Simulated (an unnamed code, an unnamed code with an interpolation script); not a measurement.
# G0W0 band structure of ZnGeP2 (I-42d), part 2 of 2

Wanted: quasiparticle gap and band widths of ZnGeP2 (I-42d) over the whole zone.

unnamed code; LDA, Wannier functions and G0W0, plane waves, PAW. Known limits of the many-body steps: not at the basis limit; no spin-orbit coupling.

So far. Step 2 (LDA bands): The gap is indirect, with the least direct gap 0.09 eV higher. Step 3 (Wannier functions (Ge:4s Ge:4p P:3p Zn:4s Zn:3d) on …): Near the gap the model misses directly solved bands by 4.5 meV r.m.s. and by 60 meV at most in the window tested. This tests the starting bands, not the corrections carried with them.

The database entry behind the starting cell differs from later determinations by our own check (c about 0.5 % long), so it need not match the best structure at ambient conditions.

## 4. G0W0 at every point of the mesh: 4×4×4 mesh, 669 empty bands, screening to 150 eV, PAW set soft_1 files

Now the one-shot GW correction: screening in the RPA, then the self-energy of the levels asked for.

This step: G0W0 on LDA, plane waves, PAW; PAW set soft_1.

File input.yaml:

```yaml
crystal:
  lattice:
    - [-2.73, 2.73, 5.38]
    - [2.73, -2.73, 5.38]
    - [2.73, 2.73, -5.38]
  atoms:
    - { symbol: Zn, position: [0.0, 0.0, 0.0] }
    - { symbol: Zn, position: [0.75, 0.25, 0.5] }
    - { symbol: Ge, position: [0.5, 0.5, 0.0] }
    - { symbol: Ge, position: [0.25, 0.75, 0.5] }
    - { symbol: P, position: [0.375, 0.389, 0.514] }
    - { symbol: P, position: [0.611, 0.125, 0.986] }
    - { symbol: P, position: [0.875, 0.861, 0.486] }
    - { symbol: P, position: [0.139, 0.625, 0.014] }
kpoints:
  mp_grid: { grid: [4, 4, 4] }
hamiltonian:
  xc: lda
  pseudopotentials: { kind: paw, paw: { folder: soft_1 }, xc_functional: pbe }
scf:
  occupations: { method: fixed }
gw:
  n_empty_bands: 669
  ecut_chi: 150.0
  qp_bands: [v22, c8]
  screening: { model: contour_deformation }
```

Command:

```sh
$ dft run input.yaml --threads 3 --pin off --max-ram 92160MiB --backend cuda --events-out ev --progress --plain --runs-dir out --devices 1 --max-vram 13GiB
```

Numbers of over 12 decimals in the logs are rounded to 6 here.

The program printed:

```text
GPUs: using 1 of 1 available (devices: 1).
[...]
GPU FFT provider: cuFFT
GPU libraries: cuBLAS 13.8.2, cuFFT 12.4.0, cuSOLVER 12.3.4
Crystal: 8 atoms, lattice volume = 160.386 Å³
Basis set: ecut = 420 eV, 3081 PW (Γ)
Bands: 44, of which v1, the nominal top of the filled ones, is band 36 counted from 1 (35 counted from 0)
Symmetry: 8 space group operations
[...]
k-points: 13 of 64 (time reversal used)
[...]
GPU buffer pool allocated for 91125 grid points (all kernels)
[...]
SCF iter   1: F=—  HF=-17830.153314 eV  |F-HF|=—  |Δ(HF+E_count)|=         —  Δρ=3.96e-2  dr2=2.68e0  ethr=3.10e-3  ⟨swp⟩=5.8  Hψ=2278  notcnv=0  defer=67
[...]
SCF iter   9: F=-17829.358299 eV  HF=-17829.358299 eV  |F-HF|=4.14e-9  |Δ(HF+E_count)|=   1.55e-7  Δρ=6.40e-6  dr2=3.49e-8  ethr=1.39e-10  ⟨swp⟩=14.8  Hψ=2687  notcnv=0
SCF 1 converged in 9 iterations: F = -17829.358299 eV  dr2 = 3.49e-8
[...]
G₀W₀ screening: q 1/13
[... further progress lines ...]
[...]
SCF converged after 9 iterations
Free energy (F): -17829.358299 eV
[...]
Internal energy: -17829.358299 eV  (E = F + TS)
E sigma→0 (E₀):  -17829.358299 eV
Fermi energy:    6.963724 eV
[...]
--- Band table (eV; the first three rows and the last of 13) ---
  k-point 0: bands = [... 32 lower, 4.5622, 6.9073, 6.9073, 6.9637, 8.2605, 8.3361, 8.6635, 10.1008, ... 4 higher]
  k-point 1: bands = [... 32 lower, 4.9224, 5.3273, 5.7310, 6.6842, 8.8707, 9.0844, 9.8418, 10.6647, ... 4 higher]
  k-point 2: bands = [... 32 lower, 5.8608, 5.8608, 6.2893, 6.2893, 8.2040, 8.2040, 9.9684, 9.9684, ... 4 higher]
  k-point 12: bands = [... 32 lower, 5.0717, 5.0717, 5.7517, 5.7517, 8.3070, 8.3070, 8.4517, 8.4517, ... 4 higher]
--- G₀W₀: contour deformation, 7 samples at zero and on the imaginary axis and 3 off it, 64 q-points, 669 empty bands' worth ---
  eigenvalues of the whole cell's RPA ε∞ on this k-mesh (on a slab, of 1 + 4πα/V) = 13.3187, 13.3187, 13.9243; static W/v taken at q = 0 is 0.074065
  bands read: the sum over 705 bands ends inside a degenerate multiplet in 4 slots, whose members it reads at an even weight; the widest, k=2: bands 705 to 706 (counted from 1) at 1/2 each
    ik  band        ε_KS         Σx   Σc(E_QP)       V_xc       Z   E_QP_lin       E_QP  E_QP is
     0    15     -2.5361   -20.0176     4.6543   -15.0705  0.6906    -2.8318    -2.8289  root
     0    16      0.0449   -48.9049     9.7834   -37.9754  0.6636    -1.1578    -1.1012  root
     0    17      0.0865   -49.6394     9.8895   -38.5822  0.6646    -1.1401    -1.0812  root
     0    18      0.0865   -49.6394     9.8895   -38.5822  0.6646    -1.1401    -1.0812  root
     0    19      0.0867   -26.6513     5.4505   -20.6463  0.6902    -0.4748    -0.4678  root
     0    20      0.1152   -47.6996     9.4896   -37.0719  0.6685    -1.0757    -1.0229  root
     0    21      0.2130   -49.4666     9.7593   -38.5246  0.6697    -1.0291    -0.9698  root
     0    22      0.2130   -49.4666     9.7593   -38.5246  0.6697    -1.0291    -0.9698  root
     0    23      0.3385   -49.4207     9.7490   -38.5041  0.6685    -0.8835    -0.8290  root
     0    24      0.3529   -42.7080     8.3275   -33.3817  0.6789    -0.6788    -0.6459  root
     0    25      0.3645   -48.6950     9.5620   -37.9884  0.6697    -0.8307    -0.7801  root
     0    26      0.3645   -48.6950     9.5620   -37.9884  0.6697    -0.8307    -0.7801  root
     0    27      2.1263   -17.6481     3.3696   -13.9333  0.7072     1.7775     1.7812  root
     0    28      2.6422   -16.1214     2.5128   -13.1885  0.7220     2.2185     2.2221  root
[...]
12    40      8.4517    -8.0384    -3.7432   -11.9737  0.7808     8.6444     8.6438  root
    12    41      9.3915    -7.6077    -4.1533   -12.0991  0.7750     9.7315     9.7296  root
    12    42      9.3915    -7.6077    -4.1533   -12.0991  0.7750     9.7315     9.7296  root
    12    43     10.5301    -8.1216    -4.5921   -13.0559  0.7571    10.8749    10.8722  root
    12    44     10.5301    -8.1216    -4.5921   -13.0559  0.7571    10.8749    10.8722  root
```

The job ended after 2.7 min (1 × NVIDIA H100 80GB HBM3 (shared by 6 runs) with 3 threads of AMD EPYC 7R13 (Zen 3), shared host; peak memory 2.3 GiB; 4.6 min of CPU time).

Numbers from this step:

| Quantity | Value |
| --- | --- |
| bands summed | 705 |
| RPA ε∞ on this mesh (eigenvalues) | 13.32, 13.32, 13.92 |
| plane waves in the screening matrix | 679 |
| q-points in the mesh | 64 |
| G0W0 gap on the mesh | 1.964 eV |
| k of the valence top | 0, 0, 0 |
| k of the conduction bottom | 0, 0, 0 |
| starting gap on the mesh | 1.240 eV |
| Z at the valence top | 0.7556 |
| Z at the conduction bottom | 0.7828 |
| least direct G0W0 gap on the computed points | 1.964 eV |

The gap on the mesh goes from 1.24 eV to 1.96 eV, a correction of +0.72 eV, though a band edge has moved to another state. The start differs from the 1.21 eV found before because this mesh misses an edge.

## 5. Interpolating the corrections

A script adds the corrections, carried to the Wannier functions and back, to the LDA levels, along the path and on a 13×13×13 mesh.

| Quantity | Value |
| --- | --- |
| G0W0 gap over the zone | 1.816 eV |
| valence top at | Γ |
| starting gap over the zone | 1.209 eV |
| least direct G0W0 gap | 1.964 eV |
| G0W0 gap on the mesh | 1.964 eV |
| valence width, start | 9.500 eV |
| valence width, G0W0 | 9.391 eV |
| gap by a rigid shift | 1.932 eV |

Levels solved directly plus the interpolated quasiparticle correction. Limits: finite bands, cutoff and mesh; no spin-orbit coupling. The quasiparticle bands at the labelled points (eV, zero at the valence-band top of each set):

```tsv
point	band 33	band 34	band 35	band 36	band 37	band 38	band 39	band 40
Γ	-2.46	-0.05	-0.05	0.00	1.96	2.20	2.42	3.90
halfway	-2.08	-1.65	-1.25	-0.29	2.59	2.91	3.66	4.43
X	-1.13	-1.13	-0.71	-0.71	2.03	2.03	3.80	3.80
halfway	-1.13	-1.13	-0.89	-0.89	2.33	2.33	3.72	3.72
P	-1.12	-1.12	-1.04	-1.04	2.69	2.69	3.55	3.55
halfway	-1.78	-1.56	-1.23	-1.06	2.71	3.09	3.57	4.29
N	-2.32	-1.83	-1.56	-0.91	3.13	3.23	3.54	4.58
halfway	-2.31	-1.75	-0.81	-0.36	2.86	3.14	3.15	3.68
Γ	-2.46	-0.05	-0.05	0.00	1.96	2.20	2.42	3.90
halfway	-2.19	-1.43	-0.72	-0.72	2.15	2.71	2.84	3.16
M	-1.93	-1.93	-1.27	-1.27	2.02	2.02	2.08	2.08
halfway	-2.29	-1.65	-1.57	-1.10	1.83	2.58	2.65	2.73
S	-2.30	-2.07	-1.17	-0.76	2.10	3.22	3.36	3.77
jump to S0	-2.30	-2.07	-1.17	-0.76	2.10	3.22	3.36	3.77
halfway	-2.30	-1.66	-1.03	-0.69	2.74	3.62	3.64	3.72
Γ	-2.46	-0.05	-0.05	0.00	1.96	2.20	2.42	3.90
jump to X	-1.13	-1.13	-0.71	-0.71	2.03	2.03	3.80	3.80
halfway	-1.15	-1.15	-0.81	-0.81	2.10	2.10	4.00	4.00
R	-1.21	-1.21	-1.01	-1.01	2.33	2.33	4.21	4.21
jump to G	-1.21	-1.21	-1.01	-1.01	2.33	2.33	4.21	4.21
halfway	-1.74	-1.74	-1.36	-1.36	2.45	2.45	3.12	3.12
M	-1.93	-1.93	-1.27	-1.27	2.02	2.02	2.08	2.08
```

The same for LDA:

```tsv
point	band 33	band 34	band 35	band 36	band 37	band 38	band 39	band 40
Γ	-2.40	-0.06	-0.06	0.00	1.30	1.37	1.70	3.14
X	-1.10	-1.10	-0.67	-0.67	1.24	1.24	3.00	3.00
P	-1.09	-1.09	-1.02	-1.02	1.95	1.95	2.73	2.73
N	-2.34	-1.80	-1.55	-0.88	2.35	2.50	2.82	3.89
Γ	-2.40	-0.06	-0.06	0.00	1.30	1.37	1.70	3.14
M	-1.89	-1.89	-1.21	-1.21	1.34	1.34	1.49	1.49
S	-2.26	-2.04	-1.12	-0.73	1.42	2.50	2.61	3.02
S0	-2.26	-2.04	-1.12	-0.73	1.42	2.50	2.61	3.02
Γ	-2.40	-0.06	-0.06	0.00	1.30	1.37	1.70	3.14
X	-1.10	-1.10	-0.67	-0.67	1.24	1.24	3.00	3.00
R	-1.21	-1.21	-1.02	-1.02	1.62	1.62	3.47	3.47
G	-1.21	-1.21	-1.02	-1.02	1.62	1.62	3.47	3.47
M	-1.89	-1.89	-1.21	-1.21	1.34	1.34	1.49	1.49
```

Minima of the lowest conduction band, from levels solved directly at the displaced points, plus the interpolated correction; masses are left empty at degenerate points, on flat bands and where the interpolated correction rules the curvature; G0W0 masses are rough. Conduction valleys, by row:

```tsv
point	k (reciprocal lattice)	valleys in the zone	G0W0 level above the valence top (eV)	LDA level above the valence top (eV)	G0W0 principal masses (m_e)	LDA principal masses (m_e)
-	0.426 -0.426 -0.426	4	1.816	1.209	0.227 0.244 0.552	0.261 0.267 0.755
Γ	0.000 0.000 0.000	1	1.964	1.297	-	0.095 0.104 0.104
X	-0.000 0.000 -0.491	2	2.023	1.238	-	-
```

Second differences of levels solved directly at the displaced points, plus the interpolated correction, at the quasiparticle band edges; no spin-orbit coupling; left empty where the band is flat or the interpolated correction rules the curvature. Effective masses, by row:

```tsv
carrier	point	Cartesian direction	band	LDA mass (m_e)	G0W0 mass (m_e)
hole	Γ	100	36	0.357	0.366
hole	Γ	010	36	0.357	0.366
hole	Γ	110	36	0.356	0.364
electron	0.426 -0.426 -0.426	100	37	0.753	0.551
electron	0.426 -0.426 -0.426	010	37	0.26	0.226
electron	0.426 -0.426 -0.426	001	37	0.266	0.244
electron	0.426 -0.426 -0.426	110	37	0.387	0.321
electron	0.426 -0.426 -0.426	111	37	0.336	0.29
```

Corrections by starting level (eV, on the run's own energy scale, so only their differences matter):

```tsv
start	correction
-9.50	−0.29
-7.22	−0.83
-6.86	−1.12
-6.77	−1.16
-6.72	−1.19
-6.63	−1.07
-5.59	−0.42
-4.01	−0.44
-3.54	−0.50
-2.40	−0.46
-1.28	−0.43
-0.28	−0.41
1.30	+0.50
2.00	+0.31
2.82	+0.32
4.00	+0.35
4.77	+0.30
```

## 6. LDA+SOC bands, for comparison

Spin-orbit coupling can split or shift the edges; a non-collinear run measures by how much.

This step: DFT, LDA with spin-orbit coupling, plane waves, PAW; PAW set soft_1.

Edit input.yaml of step 4 so:

```diff
@@ -16,11 +16,21 @@
   mp_grid: { grid: [4, 4, 4] }
+  band_path:
+    path:
+      - [[0.0, 0.0, 0.0], [0.0, 0.0, 0.5], [0.25, 0.25, 0.25], [0.0, 0.5, 0.0], [0.0, 0.0, 0.0], [0.5, 0.5, -0.5], [0.31437256, 0.68562744, -0.31437256]]
+      - [[-0.31437256, 0.31437256, 0.31437256], [0.0, 0.0, 0.0]]
+      - [[0.0, 0.0, 0.5], [-0.12874511, 0.12874511, 0.5]]
+      - [[0.5, 0.5, -0.12874511], [0.5, 0.5, -0.5]]
+    npoints: 10
 hamiltonian:
   xc: lda
-  pseudopotentials: { kind: paw, paw: { folder: soft_1 }, xc_functional: pbe }
+  pseudopotentials: { kind: paw_fr, paw: { folder: soft_1 }, xc_functional: pbe }
 scf:
-  occupations: { method: fixed }
-gw:
-  n_empty_bands: 669
-  ecut_chi: 150.0
-  qp_bands: [v22, c8]
-  screening: { model: contour_deformation }
+  occupations: { method: fermi_dirac, width: 0.02 }
+  n_extra_bands: 12
+magnetization:
+  noncollinear: true
+  spin_orbit: true
+output:
+  eigenvalues: true
+  forces: true
+  stress: true
```

The program printed:

```text
[...]
GPUs: using 1 of 1 available (devices: 1).
[...]
non-collinear run that drives no moment, with spin-orbit: no starting moment large enough to seed its density (crystal.atoms[].spin), no starting occupations that ask for one, no magnetisation constraint and no magnetic field, so the semilocal B_xc is pinned to zero
[...]
GPU FFT provider: cuFFT
GPU libraries: cuBLAS 13.8.2, cuFFT 12.4.0, cuSOLVER 12.3.4
Crystal: 8 atoms, lattice volume = 160.386 Å³
Basis set: ecut = 420 eV, 3081 PW (Γ)
Bands: 84, of which v1, the nominal top of the filled ones, is band 72 counted from 1 (71 counted from 0)
Symmetry: 8 space group operations + 8 with time reversal
[...]
k-points: 13 of 64 (time reversal used)
Projection manifold: j_resolved (fully-relativistic pseudo-atomic orbitals)
[...]
GPU buffer pool allocated for 91125 grid points (all kernels)
[...]
SCF iter   1: F=—  HF=-17830.468258 eV  |F-HF|=—  |Δ(HF+E_count)|=         —  Δρ=3.97e-2  dr2=2.68e0  dr2_m=0.00e0 (ungated)  ethr=3.10e-3  |M|=0.00e0 ∫|m|=0.00e0 μB  |m|>n=0.0e0 m-floor=0.0e0 τ_xc=0.0e0  β_m=0.30  ⟨swp⟩=8.4  Hψ=5876  notcnv=0
[...]
spin=Noncollinear: Resta preconditioning applied to the charge; magnetization (m_x, m_y, m_z) channels mix plain (no charge-response kernel on spin).
[...]
site 3: m = (+0.0000, +0.0000, +0.0000) μB, |m| = 0.0000 μB  (R = 0.95 Å)
  site 4: m = (+0.0000, +0.0000, +0.0000) μB, |m| = 0.0000 μB  (R = 0.95 Å)
  site 5: m = (+0.0000, +0.0000, +0.0000) μB, |m| = 0.0000 μB  (R = 0.95 Å)
  site 6: m = (+0.0000, +0.0000, +0.0000) μB, |m| = 0.0000 μB  (R = 0.95 Å)
  site 7: m = (+0.0000, +0.0000, +0.0000) μB, |m| = 0.0000 μB  (R = 0.95 Å)
Free energy (F): -17829.675787 eV
[...]
Internal energy: -17829.675787 eV  (E = F + TS)
E sigma→0 (E₀):  -17829.675787 eV
Fermi energy:    7.577501 eV
[...]
--- Forces (eV/Å), atoms counted from 1 ---
  atom   1  Zn     0.00000000     0.00000000     0.00000000
  atom   2  Zn     0.00000000    -0.00000000     0.00000000
  atom   3  Ge     0.00000000     0.00000000     0.00000000
  atom   4  Ge     0.00000000     0.00000000     0.00000000
  atom   5  P     -0.74428820     0.00000000     0.00000000
  atom   6  P     -0.00000000     0.74428820     0.00000000
  atom   7  P      0.74428820     0.00000000     0.00000000
  atom   8  P     -0.00000000    -0.74428820     0.00000000
  max |Σ_I F_I| component: 3.30e-17 eV/Å
--- Stress (GPa, compression-positive) ---
       -2.912630       0.000000       0.000000
        0.000000      -2.912630       0.000000
        0.000000       0.000000      -3.275274
  P = ⅓ Tr σ = -3.0335 GPa (-30.335 kbar)
--- Band table (eV; the first three rows and the last of 13) ---
  k-point 0: bands = [... 68 lower, 6.9335, 6.9335, 6.9769, 6.9769, 8.2610, 8.2610, 8.3359, 8.3359, ... 8 higher]
  k-point 1: bands = [... 68 lower, 5.7294, 5.7316, 6.6817, 6.6863, 8.8700, 8.8708, 9.0786, 9.0893, ... 8 higher]
  k-point 2: bands = [... 68 lower, 6.2869, 6.2869, 6.2923, 6.2923, 8.2023, 8.2023, 8.2057, 8.2057, ... 8 higher]
  k-point 12: bands = [... 68 lower, 5.7509, 5.7509, 5.7509, 5.7509, 8.3073, 8.3073, 8.3073, 8.3073, ... 8 higher]
[key lines of the parts left out:]
SCF converged after 9 iterations
Magnetization: |M| = 0.0000 μB,  M = (+0.0000, +0.0000, +0.0000) μB
```

The job ended after 12 s (1 × NVIDIA H100 80GB HBM3 (shared by 6 runs) with 3 threads; peak memory 1.8 GiB).

This step gave:

```
pressure             : -3.034 GPa
filled bands         : 72
gap                  : 1.196 eV
valence top at       : Γ
conduction bottom at : k = (0.426, 0.574, -0.426)
least direct gap     : 1.284 eV
```

The gap stands −0.01 eV against LDA.

Electronic bands along the path, in eV, zero at the top of the highest nominally filled band:

```tsv
point	band 69	band 70	band 71	band 72	band 73	band 74	band 75	band 76
Γ	-0.04	-0.04	0.00	0.00	1.28	1.28	1.36	1.36
halfway	-1.25	-1.25	-0.30	-0.29	1.89	1.89	2.10	2.11
X	-0.69	-0.69	-0.68	-0.68	1.23	1.23	1.23	1.23
halfway	-0.88	-0.88	-0.88	-0.87	1.55	1.55	1.56	1.56
P	-1.03	-1.03	-1.03	-1.02	1.93	1.93	1.93	1.94
halfway	-1.23	-1.22	-1.07	-1.05	1.94	1.94	2.31	2.31
N	-1.56	-1.56	-0.90	-0.90	2.34	2.34	2.48	2.48
halfway	-0.85	-0.82	-0.38	-0.38	2.09	2.10	2.37	2.39
Γ	-0.04	-0.04	0.00	0.00	1.28	1.28	1.36	1.36
halfway	-0.75	-0.75	-0.72	-0.72	1.47	1.47	1.98	1.98
M	-1.23	-1.23	-1.23	-1.23	1.33	1.33	1.33	1.33
halfway	-1.55	-1.53	-1.08	-1.06	1.20	1.20	1.87	1.87
S	-1.14	-1.12	-0.75	-0.74	1.41	1.41	2.48	2.48
jump to S0	-1.14	-1.12	-0.75	-0.74	1.41	1.41	2.48	2.48
halfway	-1.04	-1.02	-0.71	-0.70	2.00	2.01	2.83	2.84
Γ	-0.04	-0.04	0.00	0.00	1.28	1.28	1.36	1.36
jump to X	-0.69	-0.69	-0.68	-0.68	1.23	1.23	1.23	1.23
halfway	-0.80	-0.80	-0.79	-0.79	1.33	1.33	1.34	1.34
R	-1.04	-1.04	-1.02	-1.02	1.60	1.60	1.61	1.61
jump to G	-1.04	-1.04	-1.02	-1.02	1.60	1.60	1.61	1.61
halfway	-1.34	-1.34	-1.32	-1.32	1.74	1.74	1.76	1.76
M	-1.23	-1.23	-1.23	-1.23	1.33	1.33	1.33	1.33
```

## 7. Summary of results

| Property | Result |
| --- | --- |
| LDA gap | 1.21 eV |
| G0W0 gap over the zone | 1.82 eV, indirect |
| least direct G0W0 gap, in the model | 1.96 eV |
| with the spin-orbit change | 1.80 eV |
| GW settings | 4×4×4 mesh, 669 empty bands, screening to 150 eV, PAW set soft_1 files |
| known limits | not at the basis limit; no spin-orbit coupling |

The Wannier model follows the LDA bands to 5 meV r.m.s. near the gap, and misses by up to 60 meV in the window tested, so levels away from the edges are rougher. The G0W0 gap over the zone is 1.82 eV, indirect, from Γ to k = (0.426, -0.426, -0.426); on the mesh alone it is 1.96 eV, and a rigid shift of the LDA bands would give 1.93 eV. The valence width in the model goes from 9.50 eV to 9.39 eV. At the band edge the lightest electron mass is 0.26 m_e at the start and 0.23 m_e in G0W0; the G0W0 masses rest on corrections from the 4×4×4 mesh alone and are rough. LDA+SOC gives a gap of 1.20 eV on the same path, a spin-orbit change of −0.01 eV that would bring the G0W0 gap to 1.80 eV. Bands and cutoff are finite, so the gap is not at the basis limit. The miss can reach some tenths of an eV and take either sign; the mesh is an error of its own. Beside the filled d shell of Zn, one-shot G0W0 from a semilocal start often leaves the gap short. Above the frozen window of the model the interpolated levels need not meet the computed ones, even at points of the mesh.

[Paths, hosts, dates, memory and timing lines, banners, echoed tables and standing remarks are left out of the program output.]

[Logs are printed without paths, hosts, clocks, repeated set-up lines and the standing remarks that a program may print on its own settings, such as how far it seeks lower states.]

[Runs of the session that timed out or met a known fault of the program may be left out.]

[Hosts, paths, dates, database ids (printed as entryN), source tags and the programs' standing remarks are cut or masked in the printed files.]
